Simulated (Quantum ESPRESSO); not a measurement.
# SiC (Moissanite): modes at Γ and the response to a field, part 2 of 3

Aim: the zone-centre modes of SiC (Moissanite).

Quantum ESPRESSO 7.5; DFT LDA, scalar-relativistic, plane waves, PseudoDojo norm-conserving pseudopotentials.

So far. Step 2 (A first look): A gap of 2.2 eV opens on this mesh, so the crystal is taken as an insulator; the start stands at -4.5 GPa. Step 4 (Self-consistent run for the response): The cell stands at 6.7e-4 GPa, close enough for phonons. The relaxed cell has a = 3.054, c = 5.012 Å (conventional setting).

## 5. Zone-centre response

At q = 0 one unit cell holds all displacements; symmetry groups them into irreducible representations that are solved one by one. The response to a field gives ε∞ and the Born charges, which polar modes need.

File ph.in:

```
phonons
&INPUTPH
  prefix = 'x'
  outdir = './tmp'
  fildyn = 'g.dyn'
  tr2_ph = 1.0d-18
  epsil  = .true.
/
0.000000000000 0.000000000000 0.000000000000
```

Started as:

```bash
$ OMP_NUM_THREADS=1 mpirun -n 4 ph.x -nk 4 -in ph.in > ph.out
```

The log of the run:

```text
[banners, grids, parts of the stress and lines that vanish by symmetry left out]
[banner, memory and clock lines left out]
Program PHONON v.7.5

     ./tmp/x.save/

     IMPORTANT: XC functional enforced from input :
     Exchange-correlation= PW
                           (   1   4   0   0   0   0   0)
     Any further DFT definition will be discarded
     Please, verify this is what you really want

     G-vector sticks info

     Reading collected, re-writing distributed wavefunctions in ./tmp/

     Number and degeneracy of irreps per q-point
       N         xq(1)         xq(2)         xq(3)   N irreps
       1   0.000000000   0.000000000   0.000000000       8
        1   1   1   1   2   2   2   2

     Calculation of q =    0.0000000   0.0000000   0.0000000

     phonons

     bravais-lattice index     =            4
     lattice parameter (alat)  =       5.7712  a.u.
     unit-cell volume          =     273.2093 (a.u.)^3
     number of atoms/cell      =            4
     number of atomic types    =            2
     kinetic-energy cut-off    =      90.0000  Ry
     charge density cut-off    =     360.0000  Ry
     convergence threshold     =      1.0E-18
     beta                      =       0.7000
     number of iterations used =            4
     Exchange-correlation= PW
                           (   1   4   0   0   0   0   0)

     celldm(1)=    5.77125  celldm(2)=    0.00000  celldm(3)=    1.64118
     celldm(4)=    0.00000  celldm(5)=    0.00000  celldm(6)=    0.00000

     crystal axes: (cart. coord. in units of alat)
               a(1) = (  1.0000  0.0000  0.0000 )
               a(2) = ( -0.5000  0.8660  0.0000 )
               a(3) = (  0.0000  0.0000  1.6412 )

     reciprocal axes: (cart. coord. in units 2 pi/alat)
               b(1) = (  1.0000  0.5774 -0.0000 )
               b(2) = (  0.0000  1.1547  0.0000 )
               b(3) = (  0.0000 -0.0000  0.6093 )

     Atoms inside the unit cell:

     Cartesian axes

     site n.  atom      mass           positions (alat units)
        1  Si     28.0850   tau(    1) = (   -0.00000    0.57735    0.00754  )
        2  Si     28.0850   tau(    2) = (    0.50000    0.28868    0.82813  )
        3  C      12.0110   tau(    3) = (   -0.00000    0.57735    0.62431  )
        4  C      12.0110   tau(    4) = (    0.50000    0.28868    1.44490  )

     Computing dynamical matrix for
                    q = (   0.0000000   0.0000000   0.0000000 )

     13 Sym.Ops. (with q -> -q+G )

     G cutoff =  303.7261  (  31587 G-vectors)     FFT grid: ( 36, 36, 60)
     number of k points=    48
                       cart. coord. in units 2pi/alat
        k(    1) = (   0.0000000   0.0000000   0.0000000), wk =   0.0041152
        k(    2) = (   0.0000000   0.0000000   0.1015530), wk =   0.0082305
        k(    3) = (   0.0000000   0.0000000   0.2031061), wk =   0.0082305
        [... further k-points left out ...]

     PseudoPot. # 1 for Si read from file:
     ./pseudo/Si.upf
     Pseudo is Norm-conserving + core correction, Zval =  4.0
     Using radial grid of 1510 points,  6 beta functions with:
                l(1) =   0
                l(2) =   0
                l(3) =   1
                l(4) =   1
                l(5) =   2
                l(6) =   2

     PseudoPot. # 2 for C  read from file:
     ./pseudo/C.upf
     Pseudo is Norm-conserving + core correction, Zval =  4.0
     Using radial grid of 1234 points,  4 beta functions with:
                l(1) =   0
                l(2) =   0
                l(3) =   1
                l(4) =   1

     Mode symmetry, C_6v (6mm)  point group:

     Electric field:
     Dielectric constant
     Born effective charges as d Force / d E

     Atomic displacements:
     There are    8 irreducible representations

     Representation     1      1 modes -  To be done

     Representation     2      1 modes -  To be done

     Representation     3      1 modes -  To be done

     Representation     4      1 modes -  To be done

     Representation     5      2 modes -  To be done

     Representation     6      2 modes -  To be done

     Representation     7      2 modes -  To be done

     Representation     8      2 modes -  To be done

     Alpha used in Ewald sum =   2.8000

     Electric Fields Calculation

      iter #   1   av.it.:   7.0
      thresh= 1.000E-02 alpha_mix =  0.700 |ddv_scf|^2 =  7.233E-08

      iter #   2   av.it.:  12.3
      thresh= 2.689E-05 alpha_mix =  0.700 |ddv_scf|^2 =  8.473E-10

      iter #   3   av.it.:  12.8
      thresh= 2.911E-06 alpha_mix =  0.700 |ddv_scf|^2 =  9.579E-11

      iter #   4   av.it.:  12.4
      thresh= 9.787E-07 alpha_mix =  0.700 |ddv_scf|^2 =  1.762E-11

      iter #   5   av.it.:  11.9
      thresh= 4.198E-07 alpha_mix =  0.700 |ddv_scf|^2 =  6.820E-14

      iter #   6   av.it.:  11.8
      thresh= 2.611E-08 alpha_mix =  0.700 |ddv_scf|^2 =  1.605E-15

      iter #   7   av.it.:  12.0
      thresh= 4.006E-09 alpha_mix =  0.700 |ddv_scf|^2 =  1.684E-17

      iter #   8   av.it.:  12.3
      thresh= 4.104E-10 alpha_mix =  0.700 |ddv_scf|^2 =  1.029E-19

     End of electric fields calculation

          Dielectric constant in cartesian axis

          (       6.888820256      -0.000000000       0.000000000 )
          (      -0.000000000       6.888820256      -0.000000000 )
          (       0.000000000       0.000000000       7.192665391 )

          Effective charges (d Force / dE) in cartesian axis without acoustic sum rule applied (asr)

           atom    1  Si    Mean Z*:        2.74882
      Ex  (        2.68172       -0.00000        0.00000 )
      Ey  (       -0.00000        2.68172        0.00000 )
      Ez  (        0.00000        0.00000        2.88302 )
           atom    2  Si    Mean Z*:        2.74882
      Ex  (        2.68172       -0.00000       -0.00000 )
      Ey  (       -0.00000        2.68172        0.00000 )
      Ez  (       -0.00000        0.00000        2.88302 )
           atom    3  C     Mean Z*:       -2.75674
      Ex  (       -2.69369       -0.00000        0.00000 )
      Ey  (        0.00000       -2.69369       -0.00000 )
      Ez  (       -0.00000        0.00000       -2.88286 )
           atom    4  C     Mean Z*:       -2.75674
      Ex  (       -2.69369        0.00000        0.00000 )
      Ey  (       -0.00000       -2.69369        0.00000 )
      Ez  (       -0.00000        0.00000       -2.88286 )

          Effective charges Sum: Mean:       -0.01584
             -0.02393       -0.00000       -0.00000
             -0.00000       -0.02393        0.00000
              0.00000        0.00000        0.00033

          Effective charges (d Force / dE) in cartesian axis with asr applied:
           atom    1  Si    Mean Z*:        2.75278
      E*x (        2.68771       -0.00000        0.00000 )
      E*y (       -0.00000        2.68771        0.00000 )
      E*z (        0.00000       -0.00000        2.88294 )
           atom    2  Si    Mean Z*:        2.75278
      E*x (        2.68771       -0.00000       -0.00000 )
      E*y (       -0.00000        2.68771        0.00000 )
      E*z (        0.00000       -0.00000        2.88294 )
           atom    3  C     Mean Z*:       -2.75278
      E*x (       -2.68771       -0.00000        0.00000 )
      E*y (        0.00000       -2.68771       -0.00000 )
      E*z (       -0.00000        0.00000       -2.88294 )
           atom    4  C     Mean Z*:       -2.75278
      E*x (       -2.68771        0.00000        0.00000 )
      E*y (       -0.00000       -2.68771       -0.00000 )
      E*z (       -0.00000        0.00000       -2.88294 )

     Representation #   1 mode #   1

     Self-consistent Calculation

      iter #   1   av.it.:   6.8
      thresh= 1.000E-02 alpha_mix =  0.700 |ddv_scf|^2 =  5.742E-07

      iter #   2   av.it.:  10.9
      thresh= 7.577E-05 alpha_mix =  0.700 |ddv_scf|^2 =  5.785E-09

      iter #   3   av.it.:  11.3
      thresh= 7.606E-06 alpha_mix =  0.700 |ddv_scf|^2 =  1.997E-10

      iter #   4   av.it.:  11.5
      thresh= 1.413E-06 alpha_mix =  0.700 |ddv_scf|^2 =  4.884E-11

      iter #   5   av.it.:  11.2
      thresh= 6.988E-07 alpha_mix =  0.700 |ddv_scf|^2 =  1.887E-13

      iter #   6   av.it.:  11.1
      thresh= 4.343E-08 alpha_mix =  0.700 |ddv_scf|^2 =  2.810E-15

[...]
End of self-consistent calculation

     Convergence has been achieved

     Representation #   2 mode #   2

     Self-consistent Calculation

[...]
End of self-consistent calculation

     Convergence has been achieved

     Representation #   3 mode #   3

     Self-consistent Calculation

[...]
End of self-consistent calculation

     Convergence has been achieved

     Representation #   4 mode #   4

     Self-consistent Calculation

[...]
End of self-consistent calculation

     Convergence has been achieved

     Representation #   5 modes #   5   6

     Self-consistent Calculation

[...]
End of self-consistent calculation

     Convergence has been achieved

     Representation #   6 modes #   7   8

     Self-consistent Calculation

[...]
End of self-consistent calculation

     Convergence has been achieved

     Representation #   7 modes #   9  10

     Self-consistent Calculation

[...]
End of self-consistent calculation

     Convergence has been achieved

     Representation #   8 modes #  11  12

     Self-consistent Calculation

      iter #   1   av.it.:   6.8
      thresh= 1.000E-02 alpha_mix =  0.700 |ddv_scf|^2 =  1.930E-07

      iter #   2   av.it.:  12.0
      thresh= 4.393E-05 alpha_mix =  0.700 |ddv_scf|^2 =  4.080E-09

      iter #   3   av.it.:  12.0
      thresh= 6.387E-06 alpha_mix =  0.700 |ddv_scf|^2 =  3.645E-11

      iter #   4   av.it.:  12.2
      thresh= 6.037E-07 alpha_mix =  0.700 |ddv_scf|^2 =  1.718E-13

      iter #   5   av.it.:  12.0
      thresh= 4.145E-08 alpha_mix =  0.700 |ddv_scf|^2 =  1.954E-15

      iter #   6   av.it.:  12.0
      thresh= 4.421E-09 alpha_mix =  0.700 |ddv_scf|^2 =  1.883E-17

      iter #   7   av.it.:  11.9
      thresh= 4.339E-10 alpha_mix =  0.700 |ddv_scf|^2 =  1.405E-19

     End of self-consistent calculation

     Convergence has been achieved

     Number of q in the star =    1
     List of q in the star:
          1   0.000000000   0.000000000   0.000000000

          Dielectric constant in cartesian axis

          (       6.888820256      -0.000000000       0.000000000 )
          (      -0.000000000       6.888820256      -0.000000000 )
          (       0.000000000       0.000000000       7.192665391 )

          Effective charges (d Force / dE) in cartesian axis without acoustic sum rule applied (asr)

           atom    1  Si    Mean Z*:        2.74882
      Ex  (        2.68172       -0.00000        0.00000 )
      Ey  (       -0.00000        2.68172        0.00000 )
      Ez  (        0.00000        0.00000        2.88302 )
           atom    2  Si    Mean Z*:        2.74882
      Ex  (        2.68172       -0.00000       -0.00000 )
      Ey  (       -0.00000        2.68172        0.00000 )
      Ez  (       -0.00000        0.00000        2.88302 )
           atom    3  C     Mean Z*:       -2.75674
      Ex  (       -2.69369       -0.00000        0.00000 )
      Ey  (        0.00000       -2.69369       -0.00000 )
      Ez  (       -0.00000        0.00000       -2.88286 )
           atom    4  C     Mean Z*:       -2.75674
      Ex  (       -2.69369        0.00000        0.00000 )
      Ey  (       -0.00000       -2.69369        0.00000 )
      Ez  (       -0.00000        0.00000       -2.88286 )

          Effective charges Sum: Mean:       -0.01584
             -0.02393       -0.00000       -0.00000
             -0.00000       -0.02393        0.00000
              0.00000        0.00000        0.00033

          Effective charges (d Force / dE) in cartesian axis with asr applied:
           atom    1  Si    Mean Z*:        2.75278
      E*x (        2.68771       -0.00000        0.00000 )
      E*y (       -0.00000        2.68771        0.00000 )
      E*z (        0.00000       -0.00000        2.88294 )
           atom    2  Si    Mean Z*:        2.75278
      E*x (        2.68771       -0.00000       -0.00000 )
      E*y (       -0.00000        2.68771        0.00000 )
      E*z (        0.00000       -0.00000        2.88294 )
           atom    3  C     Mean Z*:       -2.75278
      E*x (       -2.68771       -0.00000        0.00000 )
      E*y (        0.00000       -2.68771       -0.00000 )
      E*z (       -0.00000        0.00000       -2.88294 )
           atom    4  C     Mean Z*:       -2.75278
      E*x (       -2.68771        0.00000        0.00000 )
      E*y (       -0.00000       -2.68771       -0.00000 )
      E*z (       -0.00000        0.00000       -2.88294 )

     Diagonalizing the dynamical matrix

     q = (    0.000000000   0.000000000   0.000000000 )

 **************************************************************************
     freq (    1) =      -0.027533 [THz] =      -0.918402 [cm-1]
     freq (    2) =      -0.027124 [THz] =      -0.904746 [cm-1]
     freq (    3) =      -0.027124 [THz] =      -0.904746 [cm-1]
     freq (    4) =       7.764066 [THz] =     258.981361 [cm-1]
     freq (    5) =       7.764066 [THz] =     258.981361 [cm-1]
     freq (    6) =      17.958443 [THz] =     599.029196 [cm-1]
     freq (    7) =      23.034508 [THz] =     768.348494 [cm-1]
     freq (    8) =      23.034508 [THz] =     768.348494 [cm-1]
     freq (    9) =      23.129762 [THz] =     771.525818 [cm-1]
     freq (   10) =      24.030276 [THz] =     801.563744 [cm-1]
     freq (   11) =      24.030276 [THz] =     801.563744 [cm-1]
     freq (   12) =      25.278724 [THz] =     843.207486 [cm-1]
 **************************************************************************

     Mode symmetry, C_6v (6mm)  point group:

     freq (   1-   1) =         -0.9  [cm-1]   --> A_1             I+R
     freq (   2-   3) =         -0.9  [cm-1]   --> E_1             I+R
     freq (   4-   5) =        259.0  [cm-1]   --> E_2             R
     freq (   6-   6) =        599.0  [cm-1]   --> B_1
     freq (   7-   8) =        768.3  [cm-1]   --> E_2             R
     freq (   9-   9) =        771.5  [cm-1]   --> A_1             I+R
     freq (  10-  11) =        801.6  [cm-1]   --> E_1             I+R
     freq (  12-  12) =        843.2  [cm-1]   --> B_1
```

Run time: 4.4 min. Hardware: 4 MPI ranks of Arm Neoverse V1, shared host.

This step gave:

| Quantity | Value |
| --- | --- |
| miss of the charge sum rule | 0.02394 e |
| largest acoustic frequency at the zone centre before the sum rule | -0.92 cm⁻¹ |
| highest optical zone-centre mode (no LO-TO term) | 843.2 cm⁻¹ |
| lowest optical zone-centre mode | 259.0 cm⁻¹ |
| mean high-frequency dielectric constant | 6.990 |
| largest Born charge in size (third of the trace) | 2.757 e |

Born charge (rows field, columns displacement), before the sum rule (e), principal values of the symmetric part by kind of site:

| atom | atoms with these values | low | middle | high | mean |
| --- | --- | --- | --- | --- | --- |
| Si1 | 2 | 2.68 | 2.68 | 2.88 | 2.75 |
| C3 | 2 | -2.88 | -2.69 | -2.69 | -2.76 |

In full for Si1:

```
2.68 0.00 0.00
0.00 2.68 0.00
0.00 0.00 2.88
```

High-frequency dielectric tensor:

```
6.89 0.00 0.00
0.00 6.89 0.00
0.00 0.00 7.19
```

The acoustic modes at Γ come out as far as 0.9 cm⁻¹ from zero, where they should vanish, a small numerical error; the Born charges miss their sum rule by 0.024 e, which is fair.

## 6. Modes with the sum rule

A rigid shift of the crystal must cost nothing, but grids and finite bases break this; the acoustic sum rule is imposed before the matrix is diagonalised again. With Born charges the intensities follow, and the static dielectric tensor.

File dynmat.in:

```
&INPUT
  fildyn = 'g.dyn'
  asr    = 'crystal'
  fileig = 'dynmat.eig'
  lperm  = .true.
/
```

Started as:

```bash
$ dynmat.x -in dynmat.in > dynmat.out
```

The log of the run:

```text
[banner, memory and clock lines left out]
Program DYNMAT v.7.5

     Reading Dynamical Matrix from file g.dyn
     ...Force constants read
     ...epsilon and Z* read
     Acoustic Sum Rule: || Z*(ASR) - Z*(orig)|| =    1.691920E-02
     Acoustic Sum Rule: ||dyn(ASR) - dyn(orig)||=    3.375463E-06
     A direction for q was not specified:TO-LO splitting will be absent

     Polarizability (A^3 units)
     multiply by 0.333700 for Clausius-Mossotti correction
        18.972186   -0.000000    0.000000
        -0.000000   18.972186    0.000000
         0.000000   -0.000000   19.951093

     IR activities are in (D/A)^2/amu units

# mode   [cm-1]    [THz]      IR
    1     -0.00   -0.0000    0.0000
    2      0.00    0.0000    0.0000
    3      0.00    0.0000    0.0000
    4    258.98    7.7641    0.0000
    5    258.98    7.7641    0.0000
    6    599.03   17.9584    0.0000
    7    768.35   23.0345    0.0000
    8    768.35   23.0345    0.0000
    9    771.53   23.1298   45.5845
   10    801.56   24.0303   39.6195
   11    801.56   24.0303   39.6195
   12    843.21   25.2787    0.0000

Electronic dielectric permittivity tensor (relative, adimensional)
         6.888820   -0.000000    0.000000
        -0.000000    6.888820    0.000000
         0.000000   -0.000000    7.192665

 ... with zone-center polar mode contributions
        10.137350    0.000000   -0.000000
         0.000000   10.137350   -0.000000
        -0.000000   -0.000000   11.226983

[end of the log left out, with the tail of the file of modes that dynmat.x writes under the same name]
```

It took 0.47 s on 1 thread.

Numbers from this step:

| Property | Result |
| --- | --- |
| mean static dielectric constant | 10.50 |

Unit eigenvectors of the mass-weighted matrix after the sum rule; no LO-TO term. Modes at Γ, with each element's share of the kinetic energy:

| mode | frequency (cm⁻¹) | symmetry | Si % | C % |
| --- | --- | --- | --- | --- |
| 1 | 0.0 | acoustic | 70 | 30 |
| 2 | 0.0 | acoustic | 70 | 30 |
| 3 | 0.0 | acoustic | 70 | 30 |
| 4 | 259.0 | E2 | 74 | 26 |
| 5 | 259.0 | E2 | 74 | 26 |
| 6 | 599.0 | B1 | 100 | 0 |
| 7 | 768.4 | E2 | 26 | 74 |
| 8 | 768.4 | E2 | 26 | 74 |
| 9 | 771.5 | A1 | 30 | 70 |
| 10 | 801.6 | E1 | 30 | 70 |
| 11 | 801.6 | E1 | 30 | 70 |
| 12 | 843.2 | B1 | 0 | 100 |

Displacements in mode 5 (259.0 cm⁻¹), the largest set to 1:
```
Si1 -0.60  1.00  0.00
Si2  0.60 -1.00  0.00
C3   0.55 -0.91  0.00
C4  -0.55  0.91  0.00
```

Displacements in mode 12 (843.2 cm⁻¹), the largest set to 1:
```
Si1  0.00  0.00  0.01
Si2  0.00  0.00 -0.01
C3   0.00  0.00  1.00
C4   0.00  0.00 -1.00
```

Degenerate modes summed, no LO-TO term. Infrared lines, with heights relative to the strongest:

| position (cm⁻¹) | lines merged | label | IR intensity, relative |
| --- | --- | --- | --- |
| 259 | 2 | E2 | 0.0 |
| 599 | 1 | B1 | 0.0 |
| 768 | 2 | E2 | 0.0 |
| 772 | 1 | A1 | 58 |
| 802 | 2 | E1 | 100 |
| 843 | 1 | B1 | 0.0 |

Static dielectric tensor (ions relaxed, fixed cell):

```
10.14  0.00  0.00
 0.00 10.14  0.00
 0.00  0.00 11.23
```

The rule moves no optical mode by more than 0.1 cm⁻¹.

[end of part 2 of 3]

[Host names and launcher messages were left out of these logs when they were recorded.]

[Logs are printed without paths, hosts, clocks, repeated set-up lines and the standing remarks that a program may print on its own settings, such as how far it seeks lower states.]

[Hosts, paths, dates, database ids (printed as entryN), source tags and the programs' standing remarks are cut or masked in the printed files.]
